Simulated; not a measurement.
## Preparing KSbF6 (P4_2/mcm) as a host crystal

Before any defect goes in: KSbF6 (P4_2/mcm) at rest, and how it screens a charge.

Main program and level: unnamed code; plane-wave PAW DFT, PBEsol; relaxation of the host's cell and atoms, in the first sound run; inputs show where later runs differ.

### Step 1. Set-up

It takes space group P4_2/mcm (No. 132, tetragonal). Conventional cell: a = 5.188 Å, b = 5.188 Å, c = 9.706 Å, α = 90.00°, β = 90.00°, γ = 90.00°. K has 8 F at 2.57 to 3.00 Å nearest. Nearest to Sb lie 6 F at 1.89 to 1.90 Å. Nearest to F lie 1 Sb at 1.89 Å and 1 K at 2.57 Å. Nearest to F lie 1 Sb at 1.90 Å and 2 K at 3.00 Å. Farther neighbours and most contacts between anions are not listed.

### Step 2. Host cell relaxation

Cell and atoms are relaxed together, until forces and stress fall under their thresholds.

cell/input.yaml reads:

```yaml
crystal:
  lattice:
    - [5.1884761, 0.0, 0.0]
    - [0.0, 5.1884761, 0.0]
    - [0.0, 0.0, 9.7064289]
  atoms:
    - { symbol: K, position: [0.5, 0.5, 0.75] }
    - { symbol: K, position: [0.5, 0.5, 0.25] }
    - { symbol: Sb, position: [0.0, 0.0, 0.0] }
    - { symbol: Sb, position: [0.0, 0.0, 0.5] }
    - { symbol: F, position: [0.81701865, 0.18298135, 0.13713732] }
    - { symbol: F, position: [0.81701865, 0.81701865, 0.36286268] }
    - { symbol: F, position: [0.25932278, 0.74067722, 0.5] }
    - { symbol: F, position: [0.18298135, 0.18298135, 0.36286268] }
    - { symbol: F, position: [0.18298135, 0.81701865, 0.86286268] }
    - { symbol: F, position: [0.81701865, 0.81701865, 0.63713732] }
    - { symbol: F, position: [0.25932278, 0.25932278, 0.0] }
    - { symbol: F, position: [0.74067722, 0.25932278, 0.5] }
    - { symbol: F, position: [0.18298135, 0.18298135, 0.63713732] }
    - { symbol: F, position: [0.18298135, 0.81701865, 0.13713732] }
    - { symbol: F, position: [0.81701865, 0.18298135, 0.86286268] }
    - { symbol: F, position: [0.74067722, 0.74067722, 0.0] }
basis:
  ecutwfc: 420
  xc_grid: 2
hamiltonian:
  xc: pbesol
kpoints:
  mp_grid: { grid: [6, 6, 3] }
scf:
  occupations: { method: fixed }
  max_iter: 100
relax:
  f_tol: 0.005
  max_steps: 60
  cell: {}
output:
  forces: true
  stress: true
checkpoint:
  write: "../cell.run"
  compress: false
  write_wavefunctions: false
  write_every: 100000
```

Launch:

```sh
> dft run input.yaml --threads 4 --pin off --max-ram 6594MiB --backend cpu --events-out ev --progress --plain --runs-dir out
```

Numbers of over 12 decimals in the logs are rounded to 6 here.

What it wrote:

```text
[... repeated set-up lines and file paths are left out, and long positions are rounded to six places ...]
Engine: dft, aarch64-unknown-linux-gnu
Pseudopotentials: kind: paw
Pseudopotential: K, paw, valence charge 9, recommended cutoff 420 eV (normal), K.paw
Pseudopotential: Sb, paw, valence charge 15, recommended cutoff 420 eV (normal), Sb.paw
Pseudopotential: F, paw, valence charge 7, recommended cutoff 420 eV (normal), F.paw
Functional definition: PBEsol
  exchange = pbesol_x
  correlation = pbesol_c
Crystal: 16 atoms, lattice volume = 261.300 Å³
Basis set: ecut = 420 eV, 5169 PW (Γ), exchange–correlation on 72×72×144 points (8 copies of the dense FFT grid, shifted against one another)
Bands: 82, of which v1, the nominal top of the filled ones, is band 66 counted from 1 (65 counted from 0)
Symmetry: 16 space group operations
Space group: P42/mcm (ITA 132), of the structure as read, at distance tolerance 6.4e-5 Å
k-points: 20 of 108
Non-local potential: K, projectors of the file, l = 0: 3, l = 1: 2, l = 2: 2
Non-local potential: Sb, projectors of the file, l = 0: 2, l = 1: 2, l = 2: 2, l = 3: 2
Non-local potential: F, projectors of the file, l = 0: 2, l = 1: 2, l = 2: 1
PAW form: soft (Blöchl's): semilocal exchange-correlation on the pseudo side does not see the compensation charge
PAW frozen core: K, regenerated for the run's functional, and the local potential with it (the file was generated under x = pbe(κ = 0.804, μ = 0.219515), c = pbe(β = 0.066725))
PAW frozen core: Sb, regenerated for the run's functional, and the local potential with it (the file was generated under x = pbe(κ = 0.804, μ = 0.219515), c = pbe(β = 0.066725))
PAW frozen core: F, regenerated for the run's functional, and the local potential with it (the file was generated under x = pbe(κ = 0.804, μ = 0.219515), c = pbe(β = 0.066725))
PAW one-centre angular grid: K, 110 points (default); XC on 64 Gauss nodes
PAW one-centre angular grid: Sb, 590 points (default); XC on 64 Gauss nodes
PAW one-centre angular grid: F, 110 points (default); XC on 64 Gauss nodes
Initial density: superposition of atomic densities (neutral atoms: chi_scale 0, normalization atom), corrected by the library's trained network
Initial wavefunctions: pseudopotential atomic-orbital guess
Functional: x = pbesol(κ = 0.804, μ = 0.123457), c = pbesol(β = 0.046)
SCF iter   1: F=—  HF=-25460.882406 eV  |F-HF|=—  |Δ(HF+E_count)|=         —  Δρ=1.20e-2  dr2=2.36e-1  ethr=1.77e-3  ⟨swp⟩=4.0  Hψ=5970  notcnv=0  defer=280
preconditioner: auto → Resta (q_TF=auto, 2.435 Å⁻¹)  ε∞=2.6  [insulator: Δε(μ)=5.197 eV  Ē_g=20.976 eV  n_scr=58 (ndim 8)  ℏωp=26.4 eV  f_vac=0.242  ε∞_Penn≈2.6]
SCF iter   2: F=—  HF=-25460.813337 eV  |F-HF|=—  |Δ(HF+E_count)|=   6.91e-2  Δρ=2.17e-3  dr2=4.58e-3  ethr=1.79e-4  ⟨swp⟩=2.1  Hψ=2755  notcnv=0  defer=280
SCF iter   3: F=—  HF=-25460.812279 eV  |F-HF|=—  |Δ(HF+E_count)|=   1.06e-3  Δρ=6.57e-4  dr2=6.41e-4  ethr=3.47e-6  ⟨swp⟩=2.0  Hψ=2725  notcnv=0  defer=240
automatic band count: iteration 3 solves 80 bands in place of 82: the levels show a gap, and the empty bands left out lie too high to hold charge; the band table lists the bands solved (type scf.n_extra_bands for more)
SCF iter   4: F=—  HF=-25460.812463 eV  |F-HF|=—  |Δ(HF+E_count)|=   1.83e-4  Δρ=1.47e-4  dr2=3.80e-5  ethr=4.86e-7  ⟨swp⟩=2.0  Hψ=2464  notcnv=0  defer=240
SCF iter   5: F=—  HF=-25460.812812 eV  |F-HF|=—  |Δ(HF+E_count)|=   3.49e-4  Δρ=1.09e-4  dr2=1.90e-5  ethr=2.88e-8  ⟨swp⟩=2.0  Hψ=2525  notcnv=0  defer=216
SCF iter   6: F=—  HF=-25460.812809 eV  |F-HF|=—  |Δ(HF+E_count)|=   2.34e-6  Δρ=1.51e-5  dr2=4.90e-7  ethr=1.44e-8  ⟨swp⟩=2.0  Hψ=2408  notcnv=0  defer=225
SCF iter   7: F=—  HF=-25460.812810 eV  |F-HF|=—  |Δ(HF+E_count)|=   5.82e-7  Δρ=5.77e-6  dr2=1.08e-7  ethr=7.58e-11  ⟨swp⟩=4.9  Hψ=5700  notcnv=0
SCF iter   8: F=-25460.812810 eV  HF=-25460.812810 eV  |F-HF|=2.15e-9  |Δ(HF+E_count)|=   3.58e-8  Δρ=1.36e-6  dr2=6.25e-9  ethr=7.58e-11  ⟨swp⟩=4.0  Hψ=4930  notcnv=0
SCF 1 converged in 8 iterations: F = -25460.812810 eV  dr2 = 6.25e-9
  greatest PAW one-centre occupation: 0.999 electrons in one spin orbital (limit 2), on the Sb atom at site 3 (counted from 0), in its partial waves of l = 2
relax step   1: F+E_penalty+E_count = -25460.81280980 eV  Δ(F+E_penalty+E_count) = +0.000e0 eV  max|allowed force component| = 1.648e-1 eV/Å  Δτ_max = 0.0000 Å  P = +1.891 GPa  Ω = 261.300 Å³  (8 SCF iters, dr2 threshold 1.00e-7 eV, accepted)
[... the SCF cycles and remarks between the steps are left out from here to the last step ...]
relax step   2: F+E_penalty+E_count = -25460.80989584 eV  Δ(F+E_penalty+E_count) = +2.914e-3 eV  max|allowed force component| = 6.088e-2 eV/Å  Δτ_max = 0.0161 Å  P = +0.104 GPa  Ω = 271.093 Å³  energy of the carried Pulay correction = -3.744e-2 eV  (7 SCF iters, dr2 threshold 1.60e-6 eV, accepted)
relax step   3: F+E_penalty+E_count = -25460.81612494 eV  Δ(F+E_penalty+E_count) = -6.229e-3 eV  max|allowed force component| = 8.504e-3 eV/Å  Δτ_max = 0.0064 Å  P = +0.024 GPa  Ω = 269.871 Å³  energy of the carried Pulay correction = -3.285e-2 eV  (5 SCF iters, dr2 threshold 2.32e-7 eV, accepted)
relax step   4: F+E_penalty+E_count = -25460.81676324 eV  Δ(F+E_penalty+E_count) = -6.383e-4 eV  max|allowed force component| = 1.336e-3 eV/Å  Δτ_max = 0.0011 Å  P = +0.001 GPa  Ω = 269.715 Å³  energy of the carried Pulay correction = -3.226e-2 eV  (6 SCF iters, dr2 threshold 4.52e-9 eV, accepted)
relax step   5: F+E_penalty+E_count = -25460.85616970 eV  Δ(F+E_penalty+E_count) = -3.941e-2 eV  max|allowed force component| = 1.722e-3 eV/Å  Δτ_max = 0.0000 Å  P = +0.271 GPa  Ω = 269.715 Å³  stress off target by 2.83e-1 GPa  SCF on the basis re-selected at this cell (its energy is not comparable with the rows above)  (7 SCF iters)
relax step   6: F+E_penalty+E_count = -25460.84854181 eV  Δ(F+E_penalty+E_count) = +7.628e-3 eV  max|allowed force component| = 1.206e-3 eV/Å  Δτ_max = 0.0058 Å  P = +0.048 GPa  Ω = 272.392 Å³  energy of the carried Pulay correction = -1.037e-2 eV  (7 SCF iters, dr2 threshold 2.00e-7 eV, accepted)
relax step   7: F+E_penalty+E_count = -25460.84560904 eV  Δ(F+E_penalty+E_count) = +2.933e-3 eV  max|allowed force component| = 2.257e-4 eV/Å  Δτ_max = 0.0020 Å  P = -0.005 GPa  Ω = 273.155 Å³  energy of the carried Pulay correction = -1.344e-2 eV  (7 SCF iters, dr2 threshold 9.86e-9 eV, accepted)
relax step   8: F+E_penalty+E_count = -25460.85967673 eV  Δ(F+E_penalty+E_count) = -1.407e-2 eV  max|allowed force component| = 2.972e-4 eV/Å  Δτ_max = 0.0000 Å  P = +0.039 GPa  Ω = 273.155 Å³  stress off target by 5.41e-2 GPa  SCF on the basis re-selected at this cell (its energy is not comparable with the rows above)  (5 SCF iters)
relax step   9: F+E_penalty+E_count = -25460.85779553 eV  Δ(F+E_penalty+E_count) = +1.881e-3 eV  max|allowed force component| = 1.038e-4 eV/Å  Δτ_max = 0.0015 Å  P = +0.005 GPa  Ω = 273.681 Å³  energy of the carried Pulay correction = -1.972e-3 eV  (7 SCF iters, dr2 threshold 7.32e-9 eV, accepted)
iter 1 solved again at ethr=2.09e-8 eV; its pass at ethr=3.10e-3 eV (dr2=2.76e-5 eV) is discarded
SCF iter   1: F=—  HF=-25460.859625 eV  |F-HF|=—  |Δ(HF+E_count)|=         —  Δρ=2.11e-5  dr2=1.77e-7  ethr=2.09e-8  ⟨swp⟩=4.0  Hψ=10235  notcnv=0  defer=280
SCF iter   2: F=—  HF=-25460.859738 eV  |F-HF|=—  |Δ(HF+E_count)|=   1.14e-4  Δρ=9.05e-6  dr2=4.45e-8  ethr=1.34e-10  ⟨swp⟩=2.2  Hψ=2590  notcnv=0  defer=280
SCF iter   3: F=—  HF=-25460.859739 eV  |F-HF|=—  |Δ(HF+E_count)|=   4.29e-8  Δρ=3.92e-6  dr2=5.04e-9  ethr=3.37e-11  ⟨swp⟩=2.0  Hψ=1932  notcnv=0  defer=280
SCF iter   4: F=-25460.859739 eV  HF=-25460.859739 eV  |F-HF|=7.28e-12  |Δ(HF+E_count)|=   1.03e-8  Δρ=2.07e-7  dr2=5.97e-11  ethr=1.00e-12  ⟨swp⟩=3.8  Hψ=7044  notcnv=0
SCF 10 converged in 4 iterations: F = -25460.859739 eV  dr2 = 5.97e-11
relax step  10: F+E_penalty+E_count = -25460.85973852 eV  Δ(F+E_penalty+E_count) = -1.943e-3 eV  max|allowed force component| = 1.938e-4 eV/Å  Δτ_max = 0.0000 Å  P = +0.008 GPa  Ω = 273.681 Å³  stress off target by 1.70e-2 GPa  SCF on the basis re-selected at this cell (its energy is not comparable with the rows above)  (4 SCF iters)
basis re-selected at this cell: Δ(F+E_penalty+E_count) = -1.943e-3 eV, ΔP = +0.003 GPa vs the last step (what re-selecting the basis moved, of the pressure what is left beyond the Pulay correction that the steps carried, after the strain that the cell walked [...]
SCF converged after 4 iterations
Free energy (F): -25460.859739 eV
Harris-Foulkes:  -25460.859739 eV  (|F-HF|=7.28e-12)
Internal energy: -25460.859739 eV  (E = F + TS)
E sigma→0 (E₀):  -25460.859739 eV
Fermi energy:    -0.426506 eV
--- Per-component energies (eV) ---
  E_band       = -1389.035344
  E_kinetic    = 3396.383723
  E_local      = -14384.146025  (includes V_loc(G=0)·N_el)
  E_nonlocal   = 1661.280210
  E_hartree    = 5770.726538
  E_xc         = -1479.582773
  E_vxc        = -1730.084870  (∫ρ·V_xc dr)
  E_paw        = -12868.798247  (= ΣΔE_a)
  E_vpaw       = -1873.945888  (= ΣTr[D̂ρ^β])
  E_aug_tail   = 0.024169  (compensation charges beyond the density's cutoff)
  E_ewald      = -7558.136129
  E_core_change = 1.388796  (= ΣΔE_core)
  E_smearing   = -0.000000  (= −TS)
  E_closure    = 0.000000  (closes the sum)
  Σ components = -25460.859739   (vs F -25460.859739, Δ=0.00e0)
--- Forces (eV/Å), atoms counted from 1 ---
  atom   1  K      0.00000000     0.00000000    -0.00000000
  atom   2  K      0.00000000     0.00000000     0.00000000
  atom   3  Sb     0.00000000     0.00000000     0.00000000
  atom   4  Sb     0.00000000     0.00000000     0.00000000
  atom   5  F      0.00004585    -0.00004585    -0.00019381
  atom   6  F      0.00004585     0.00004585     0.00019381
  atom   7  F      0.00006726    -0.00006726     0.00000000
  atom   8  F     -0.00004585    -0.00004585     0.00019381
  atom   9  F     -0.00004585     0.00004585     0.00019381
  atom  10  F      0.00004585     0.00004585    -0.00019381
  atom  11  F      0.00006726     0.00006726     0.00000000
  atom  12  F     -0.00006726     0.00006726     0.00000000
  atom  13  F     -0.00004585    -0.00004585    -0.00019381
  atom  14  F     -0.00004585     0.00004585    -0.00019381
  atom  15  F      0.00004585    -0.00004585     0.00019381
  atom  16  F     -0.00006726    -0.00006726     0.00000000
  max |Σ_I F_I| component: 1.30e-18 eV/Å
--- Stress (GPa, compression-positive) ---
        0.003704       0.000000       0.000000
        0.000000       0.003704       0.000000
        0.000000       0.000000       0.017039
  P = ⅓ Tr σ = 0.0081 GPa (0.081 kbar)
--- Relaxed structure (7 steps of the walk, 7 accepted, 3 SCFs on fresh bases) ---
  F+E_penalty+E_count = -25460.85973852 eV   max|allowed force component| = 1.938e-4 eV/Å   (the final SCF, on the basis selected at the relaxed cell)
  cell:  # Å, volume = 273.6808 Å³
    - [5.262761, 0, 0.0]
    - [0, 5.262761, 0.0]
    - [0.0, 0.0, 9.881368]
  atoms:
    - { symbol: K, position: [0.5, 0.5, 0.75] }
    - { symbol: K, position: [0.5, 0.5, 0.25] }
    - { symbol: Sb, position: [0, 0, 0] }
    - { symbol: Sb, position: [0, 0, 0.5] }
    - { symbol: F, position: [0.818049, 0.181951, 0.135398] }
    - { symbol: F, position: [0.818049, 0.818049, 0.364602] }
    - { symbol: F, position: [0.256638, 0.743362, 0.5] }
    - { symbol: F, position: [0.181951, 0.181951, 0.364602] }
    - { symbol: F, position: [0.181951, 0.818049, 0.864602] }
    - { symbol: F, position: [0.818049, 0.818049, 0.635398] }
    - { symbol: F, position: [0.256638, 0.256638, 0] }
    - { symbol: F, position: [0.743362, 0.256638, 0.5] }
    - { symbol: F, position: [0.181951, 0.181951, 0.635398] }
    - { symbol: F, position: [0.181951, 0.818049, 0.135398] }
    - { symbol: F, position: [0.818049, 0.181951, 0.864602] }
    - { symbol: F, position: [0.743362, 0.743362, 0] }
```

It took 50 s on 4 threads of Arm Neoverse V2, shared host; peak memory 0.94 GiB; 3.3 min of CPU time.

The steps of the relaxation:

| step | energy less that of the first step (eV) | largest force component (eV/Å) | pressure (GPa) | volume (Å³) |
| --- | --- | --- | --- | --- |
| 1 | 0.0000 | 0.1648 | 1.89 | 261.30 |
| 2 | 0.0029 | 0.0609 | 0.10 | 271.09 |
| 3 | -0.0033 | 0.0085 | 0.02 | 269.87 |
| 4 | -0.0040 | 0.0013 | 0.00 | 269.71 |
| 5 | -0.0434 | 0.0017 | 0.27 | 269.71 |
| 6 | -0.0357 | 0.0012 | 0.05 | 272.39 |
| 7 | -0.0328 | 0.0002 | 0.00 | 273.15 |
| 8 | -0.0469 | 0.0003 | 0.04 | 273.15 |
| 9 | -0.0450 | 0.0001 | 0.01 | 273.68 |
| 10* | -0.0469 | 0.0002 | 0.01 | 273.68 |

Relaxation steps marked * repeat the geometry before them on a plane-wave basis chosen anew for their cell, so energy and pressure can jump there. The log counts 3 steps on a newly chosen plane-wave basis, not all of them marked here; energy and pressure can jump at such steps.

The run keeps the 16 symmetry operations that it works with, so distortions that break them were not tested.

| conventional cell, symmetrised | before | after | change |
| --- | --- | --- | --- |
| a (Å) | 5.188 | 5.263 | +1.4 % |
| b (Å) | 5.188 | 5.263 | +1.4 % |
| c (Å) | 9.706 | 9.881 | +1.8 % |
| volume (Å³/atom) | 16.33 | 17.11 | +4.7 % |

The atoms that moved most (Å, as changes of fractional coordinates times the final cell):

| atom | dx | dy | dz | length |
| --- | --- | --- | --- | --- |
| F16 | 0.014 | 0.014 | 0.000 | 0.020 |
| F12 | 0.014 | -0.014 | 0.000 | 0.020 |
| F7 | -0.014 | 0.014 | 0.000 | 0.020 |
| F11 | -0.014 | -0.014 | 0.000 | 0.020 |
| F10 | 0.005 | 0.005 | -0.017 | 0.019 |
| F13 | -0.005 | -0.005 | -0.017 | 0.019 |
| F6 | 0.005 | 0.005 | 0.017 | 0.019 |
| F5 | 0.005 | -0.005 | -0.017 | 0.019 |

This step gave:

```
pressure : 0.008149 GPa
```

The relaxation ends with a largest force component of 1.9e-4 eV/Å and a pressure of 0.01 GPa.

[end of part 1 of 2]

[Logs are printed without paths, hosts, clocks, repeated set-up lines and the standing remarks that a program may print on its own settings, such as how far it seeks lower states.]

[Hosts, paths, dates, database ids (printed as entryN), source tags and the programs' standing remarks are cut or masked in the printed files.]

[Runs of the host that timed out are not shown.]

[For some hosts the program warned that the k-mesh of the response run may be too coarse for force constants and the static dielectric constant; such warnings are not always shown.]
